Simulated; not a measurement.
## MgF2 (P4_2/mnm):B_i (void), thermodynamic levels from a 72-atom cell

Wanted: the transition levels of a interstitial in MgF2 (P4_2/mnm), from a cell of 72 host atoms with 1 B put in.

Program: an electronic-structure code. Level of theory: place-levels on PBEsol runs: charge-transition levels and formation energies with image-charge correction and potential alignment at the atomic sites; PAW set soft_1. Results are calculated unless marked as measured.

## Step 1: The structure

The cell holds 73 atoms: 24 Mg, 48 F and 1 B. Its edges and angles: a = 9.279 Å, b = 9.279 Å, c = 9.191 Å, α = 90.0°, β = 90.0°, γ = 90.0°. It derives from MgF2 (space group P4_2/mnm). Nearest the centre at fractional (0.000, 0.250, 0.250): B73 at 0.00 Å, F6 at 1.84 Å, F45 at 1.84 Å, F40 at 1.84 Å, F11 at 1.84 Å, Mg26 at 2.44 Å, Mg8 at 2.44 Å, Mg37 at 2.44 Å.

As a file:

```xyz
73
Lattice="9.2787 0.0000 0.0000 0.0000 9.2787 0.0000 0.0000 0.0000 9.1909" Properties=species:S:1:pos:R:3 pbc="T T T"
Mg    2.3197    2.3197    1.5318
Mg    0.0000    0.0000    0.0000
F     3.2315    3.2315    0.0000
F     3.7276    0.9118    1.5318
F     1.4079    1.4079    0.0000
F     0.9118    3.7276    1.5318
Mg    2.3197    2.3197    4.5955
Mg    0.0000    0.0000    3.0636
F     3.2315    3.2315    3.0636
F     3.7276    0.9118    4.5955
F     1.4079    1.4079    3.0636
F     0.9118    3.7276    4.5955
Mg    2.3197    2.3197    7.6591
Mg    0.0000    0.0000    6.1273
F     3.2315    3.2315    6.1273
F     3.7276    0.9118    7.6591
F     1.4079    1.4079    6.1273
F     0.9118    3.7276    7.6591
Mg    2.3197    6.9591    1.5318
Mg    0.0000    4.6394    0.0000
F     3.2315    7.8709    0.0000
F     3.7276    5.5512    1.5318
F     1.4079    6.0472    0.0000
F     0.9118    8.3669    1.5318
Mg    2.3197    6.9591    4.5955
Mg    0.0000    4.6394    3.0636
F     3.2315    7.8709    3.0636
F     3.7276    5.5512    4.5955
F     1.4079    6.0472    3.0636
F     0.9118    8.3669    4.5955
Mg    2.3197    6.9591    7.6591
Mg    0.0000    4.6394    6.1273
F     3.2315    7.8709    6.1273
F     3.7276    5.5512    7.6591
F     1.4079    6.0472    6.1273
F     0.9118    8.3669    7.6591
Mg    6.9591    2.3197    1.5318
Mg    4.6394    0.0000    0.0000
F     7.8709    3.2315    0.0000
F     8.3669    0.9118    1.5318
F     6.0472    1.4079    0.0000
F     5.5512    3.7276    1.5318
Mg    6.9591    2.3197    4.5955
Mg    4.6394    0.0000    3.0636
F     7.8709    3.2315    3.0636
F     8.3669    0.9118    4.5955
F     6.0472    1.4079    3.0636
F     5.5512    3.7276    4.5955
Mg    6.9591    2.3197    7.6591
Mg    4.6394    0.0000    6.1273
F     7.8709    3.2315    6.1273
F     8.3669    0.9118    7.6591
F     6.0472    1.4079    6.1273
F     5.5512    3.7276    7.6591
Mg    6.9591    6.9591    1.5318
Mg    4.6394    4.6394    0.0000
F     7.8709    7.8709    0.0000
F     8.3669    5.5512    1.5318
F     6.0472    6.0472    0.0000
F     5.5512    8.3669    1.5318
Mg    6.9591    6.9591    4.5955
Mg    4.6394    4.6394    3.0636
F     7.8709    7.8709    3.0636
F     8.3669    5.5512    4.5955
F     6.0472    6.0472    3.0636
F     5.5512    8.3669    4.5955
Mg    6.9591    6.9591    7.6591
Mg    4.6394    4.6394    6.1273
F     7.8709    7.8709    6.1273
F     8.3669    5.5512    7.6591
F     6.0472    6.0472    6.1273
F     5.5512    8.3669    7.6591
B     0.0000    2.3197    2.2977
```

Known beforehand: the electronic dielectric constant, (2.03, 2.03, 2.06), and the static one, (5.73, 5.73, 4.84), from a response run on this crystal (DFPT, PBEsol) at that run's own cell.

The cell's shortest repeat is 9.2 Å.

## Step 2: Charge states

A transition level is the Fermi level at which two charge states cost the same, so each charge needs its own total energy, at its own relaxed structure.

Random displacements of about 0.05 Å break the site symmetry at the start, so that the relaxation can reach a distorted minimum if there is one. Forces are taken at one point at (¼, ¼, ¼). The cell holds 1 electron more than the neutral one, with a uniform background that keeps it neutral on the whole.

The sampling was tested on the host first: at the k-points planned (1x1x1 shifted 0.25 0.25 0.25) its energy lies 0.000 eV an atom from the dense-mesh value, under the bound of 0.02 eV set for this test; that bounds the host's error, not the defect's.

One state's input; the others differ in charge, spin, start and seed, and in occupations where the table says so.

File qm1.relax/input.yaml:

```yaml
crystal:
  lattice:
    - [4.63936861, 0.0, 0.0]
    - [0.0, 4.63936861, 0.0]
    - [0.0, 0.0, 3.06364118]
  atoms:
    - { symbol: Mg, position: [0.5, 0.5, 0.5] }
    - { symbol: Mg, position: [0.0, 0.0, 0.0] }
    - { symbol: F, position: [0.69653738, 0.69653738, 0.0] }
    - { symbol: F, position: [0.80346262, 0.19653738, 0.5] }
    - { symbol: F, position: [0.30346262, 0.30346262, 0.0] }
    - { symbol: F, position: [0.19653738, 0.80346262, 0.5] }
  supercell: [2, 2, 3]
  defects: [{ interstitial: { symbol: B, position: [0.0, 0.25, 0.25] } }]
total_charge: -1
basis:
  ecutwfc: 420
  xc_grid: 2
hamiltonian:
  xc: pbesol
  pseudopotentials: { kind: paw, paw: { folder: soft_1 }, xc_functional: pbe }
kpoints:
  mp_grid: { grid: [1, 1, 1], shift: [0.25, 0.25, 0.25] }
scf:
  occupations: { method: fixed }
  max_iter: 100
output:
  forces: true
  charged_corrections: { epsilon: [2.03, 2.03, 2.06], static_epsilon: [5.73, 5.73, 4.84] }
relax:
  f_tol: 0.02
  max_steps: 80
  random_displacement: { amplitude: 0.05, seed: 8867 }
checkpoint:
  write: "../qm1.relax.run"
  compress: false
  write_wavefunctions: true
  write_every: 100000
```

On the command line:

```sh
$ dft run input.yaml --threads 4 --pin off --max-ram 15073MiB --backend cpu --events-out ev --progress --plain --runs-dir out
```

The relaxed structure is kept and the sampling changed to a 2×2×2 shifted mesh.

The run of this state that the levels use, under PBEsol:

File qm1.point/input.yaml:

```yaml
crystal:
  checkpoint: "../qm1.relax.run"
  host: checkpoint
total_charge: -1
basis:
  ecutwfc: 420
  xc_grid: 2
hamiltonian:
  xc: pbesol
  pseudopotentials: { kind: paw, paw: { folder: soft_1 }, xc_functional: pbe }
kpoints:
  mp_grid: { grid: [2, 2, 2], shift: [0.5, 0.5, 0.5] }
scf:
  occupations: { method: fermi_dirac, width: 0.01 }
  max_iter: 100
output:
  forces: true
  eigenvalues: true
  charged_corrections:
    epsilon: [2.03, 2.03, 2.06]
    static_epsilon: [5.73, 5.73, 4.84]
    defect_position: [0.0, 0.25, 0.25]
  eigenstates: { localisation: true }
  populations: true
  band_densities: [{ bands: [v1, v1] }, { bands: [c1, c1] }]
  write_density: true
  write_potential: true
  volumetric_format: npy
checkpoint:
  read: "../qm1.relax.run"
  write: "../qm1.point.run"
  compress: false
  write_wavefunctions: false
  write_every: 100000
```

Relaxations under PBEsol at one point at (¼, ¼, ¼); times on 4 threads of Arm Neoverse V1, shared host:

```tsv
charge	moment (μB)	occupations	outcome	steps	largest displacement against the far atoms (Å)	time
−1	0	fixed	converged	22	0.97	4.9 min
0	1	fixed	converged	13	0.76	6.4 min
+1	0	fixed	converged	18	0.85	3.7 min
+2	1	fixed	converged	15	0.56	6.7 min
−1	2	fixed	converged	21	2.15	10 min
```

Single points under PBEsol at a 2×2×2 shifted mesh; times on 4 threads of Arm Neoverse V1, shared host:

```tsv
charge	moment (μB)	occupations	outcome	time
−1	0	fermi-dirac	converged	91 s
0	1	fermi-dirac	converged	3 min
+1	0	fermi-dirac	converged	85 s
+2	1	fermi-dirac	converged	3.5 min
−1	2	fermi-dirac	converged	2.6 min
```

Distances (Å) from B73 to the nearest atoms after relaxation with PBEsol:

```tsv
charge	moment (μB)	1.	2.	3.	4.	5.	6.
−1	0	F 1.54	Mg 2.18	Mg 2.33	Mg 2.52	Mg 2.65	F 2.66
−1	2	F 1.44	Mg 2.19	Mg 2.23	Mg 2.23	F 2.83	F 2.83
0	1	F 1.52	F 1.63	Mg 2.25	Mg 2.50	Mg 2.63	F 2.67
+1	0	F 1.40	F 1.43	Mg 2.23	F 2.54	Mg 2.63	F 2.64
+2	1	F 1.44	F 1.44	F 1.45	F 2.39	Mg 2.68	Mg 2.71
```

## Step 3: place-levels, PBEsol

A charged cell interacts with its images and the background, and its potential has another zero than the host's. place-levels removes the first by a point-charge model, screened by the static dielectric constant since the ions have relaxed around the charge, and the second by comparing potentials at atoms far from the defect.

The host is a run of the defect-free crystal in the same cutoffs, grids and k-points, so that basis and sampling errors cancel in part in the differences. Its band edges come from a run of the primitive cell that searches the zone for them. The host is run in a cell of 18 atoms on a matching mesh. Chemical potentials are energies per atom of B (alpha-rhombohedral (B12)), run with the same functional and cutoff.

File levels.point.yaml:

```yaml
host:
  run: host.point.run
  levels_from: { run: edges.point.run }
states: [qm1.point.run, q0_M1.point.run, qp1.point.run, qp2_M1.point.run, qm1_M2.point.run]
geometry_from:
  qm1.point.run: qm1.relax.run
  q0_M1.point.run: q0_M1.relax.run
  qp1.point.run: qp1.relax.run
  qp2_M1.point.run: qp2_M1.relax.run
  qm1_M2.point.run: qm1_M2.relax.run
  host.point.run: host.relax.run
chemical_potentials:
  B:
    energy: -152.669504
    dataset: <sha256 of the dataset>
epsilon: [2.03, 2.03, 2.06]
static_epsilon: [5.73, 5.73, 4.84]
vertical:
  - { from: qm1.point.run, to: qm1.point_neutral.run }
  - { from: qp1.point.run, to: qp1.point_neutral.run }
  - { from: qp2_M1.point.run, to: qp2_M1.point_neutral.run }
  - { from: qm1_M2.point.run, to: qm1_M2.point_neutral.run }
```

On the command line:

```sh
$ dft place-levels levels.point.yaml -- --threads 4 --pin off --max-ram 15073MiB
```

Numbers of over 12 decimals in the logs are rounded to 6 here.

The log of the run:

```text
[... repeated set-up lines and file paths are left out, and long positions are rounded to six places ...]
(+2/+1) 3.430 eV above the valence edge, 3.457 eV under the conduction edge
(+1/0) 5.556 eV above the valence edge, 1.331 eV under the conduction edge
(0/-1) 5.746 eV above the valence edge, 1.141 eV under the conduction edge
formation energy of charge +2: -1.396 eV with the Fermi level at the valence edge
formation energy of charge +1: +2.034 eV with the Fermi level at the valence edge
formation energy of charge 0: +7.590 eV with the Fermi level at the valence edge
formation energy of charge -1: +13.337 eV with the Fermi level at the valence edge
vertical -1 to 0: no energy, since no alignment is typed
  the change from vertical[0].from (qm1.point.run) to vertical[0].to (qm1.point_neutral.run): by its potential at epsilon [2.03, 2.03, 2.06] it stands at 0.938 0.298 0.314, with an rms radius of about 1.8 Å (1.0 1.2 0.9 Å across the planes of the cell's [...]
vertical +1 to 0: no energy, since no alignment is typed
  the change from vertical[1].from (qp1.point.run) to vertical[1].to (qp1.point_neutral.run): by its spins about the atoms it stands at 0.069 0.297 0.233, with an rms radius of about 3.0 Å (1.8 1.8 1.7 Å across the planes of the cell's vectors); [...]
vertical +2 to 0: no energy, since no alignment is typed
  the change from vertical[2].from (qp2_M1.point.run) to vertical[2].to (qp2_M1.point_neutral.run): by its potential at epsilon [2.03, 2.03, 2.06] it stands at 0.005 0.246 0.223, with an rms radius of about 4.1 Å (2.4 2.3 2.3 Å across the planes of the cell's [...]
vertical -1 to 0: no energy, since no alignment is typed
  the change from vertical[3].from (qm1_M2.point.run) to vertical[3].to (qm1_M2.point_neutral.run): by its potential at epsilon [2.03, 2.03, 2.06] it stands at 0.170 0.122 0.332, with an rms radius of about 1.6 Å (0.7 0.8 1.2 Å across the planes of the cell's [...]
  edges by pbesol of host.levels_from (edges.point.run), its mesh sampled to repeats of 27.57 Å (the valence edge +0.099 eV and the conduction edge -0.585 eV from those of the host's own run), gap 6.887 eV; the host is sampled to repeats of 26.12 Å
  the defect's cells are sampled to repeats of 26.12 Å, like sampling
  charge +2: -84589.2479 eV with its correction of +1.850 eV, at epsilon [5.73, 5.73, 4.84], aligned at sites: +0.1109 eV, mean over 36 atomic sites at or beyond 4.60 Å from the defect at [0.0000, 0.2500, 0.2500], with +0.000000 for the charge's moments and [...]
  charge +1: -84583.6124 eV with its correction of +0.533 eV, at epsilon [5.73, 5.73, 4.84], aligned at sites: +0.1259 eV, mean over 36 atomic sites at or beyond 4.60 Å from the defect at [0.0000, 0.2500, 0.2500], with +0.000000 for the charge's moments and [...]
  charge 0: +0.000 eV for its dipole among its images, +0.000 omitted
  charge -1: -84567.8998 eV with its correction of +0.193 eV, at epsilon [5.73, 5.73, 4.84], aligned at sites: +0.2142 eV, mean over 36 atomic sites at or beyond 4.60 Å from the defect at [0.0000, 0.2500, 0.2500], with -0.000000 for the charge's moments and [...]
  charge -1: states[0] (qm1.point.run) stands 0.731 eV higher, with a moment of 0.00 μB against 2.00
  of states[3] (qp2_M1.point.run): it parts from the run at its places by a charge that spreads by about 2.4 Å along one vector (1.6 Å or more is wide), by its potential at epsilon [2.03, 2.03, 2.06], taken for that of held ions (one typed too small widens [...]
  of states[2] (qp1.point.run): it parts from the run at its places by a charge that spreads by about 1.8 Å along one vector (1.6 Å or more is wide), by the spins about the atoms, where the cell does not tell a trapped carrier from a band state. [...]
  of states[1] (q0_M1.point.run): its displacements don't fall off away from the defect: farther atoms stand 0.056 Å off the host's places. [...]
  of states[4] (qm1_M2.point.run): its alignment with the host at atomic sites is doubtful: a part of the defect, F at [0.2603, 0.9936, 0.3303], stands 3.47 Å off the defect's place or the host's site by it, at or past 2.74 Å (0.6 of the 4.60 Å from which on [...]
  of states[0] (qm1.point.run): its alignment with the host at atomic sites is doubtful: the mean over the far sites moves by -0.0514 eV from their farther parts to their nearer, more than 0.05 eV. [...]
  of vertical[0].from (qm1.point.run): its displacements don't fall off away from the defect: farther atoms stand 0.054 Å off the host's places. [...]
  of vertical[0].to (qm1.point_neutral.run): its displacements don't fall off away from the defect: farther atoms stand 0.054 Å off the host's places. [...]
  of vertical[1].from (qp1.point.run): its displacements don't fall off away from the defect: farther atoms stand 0.073 Å off the host's places. [...]
  of vertical[1].to (qp1.point_neutral.run): its displacements don't fall off away from the defect: farther atoms stand 0.073 Å off the host's places. [...]
  of vertical[2].from (qp2_M1.point.run): its displacements don't fall off away from the defect: farther atoms stand 0.066 Å off the host's places. [...]
  of vertical[2].to (qp2_M1.point_neutral.run): its displacements don't fall off away from the defect: farther atoms stand 0.066 Å off the host's places. [...]
  of vertical[3].from (qm1_M2.point.run): stability_check_not_made
  of vertical[3].to (qm1_M2.point_neutral.run): it set out from the moments of a save, which an earlier run chose (saved_moments_taken)
```

The job ended after 0.76 s (4 threads of Arm Neoverse V1, shared host).

(Part 1 of 2 ends here.)

[Logs are printed without paths, hosts, clocks, repeated set-up lines and the standing remarks that a program may print on its own settings, such as how far it seeks lower states.]

[Hosts, paths, dates, database ids (printed as entryN), source tags and the programs' standing remarks are cut or masked in the printed files.]

[Where a table of states has a column of steps, it counts the stored structures, which are thinned; the runs took as many ionic steps or more.]

[A defect's name tells the site on which it was built; relaxed atoms can leave that site.]

[For some hosts the program warned that the k-mesh of the response run may be too coarse for force constants and the static dielectric constant; such warnings are not shown here.]
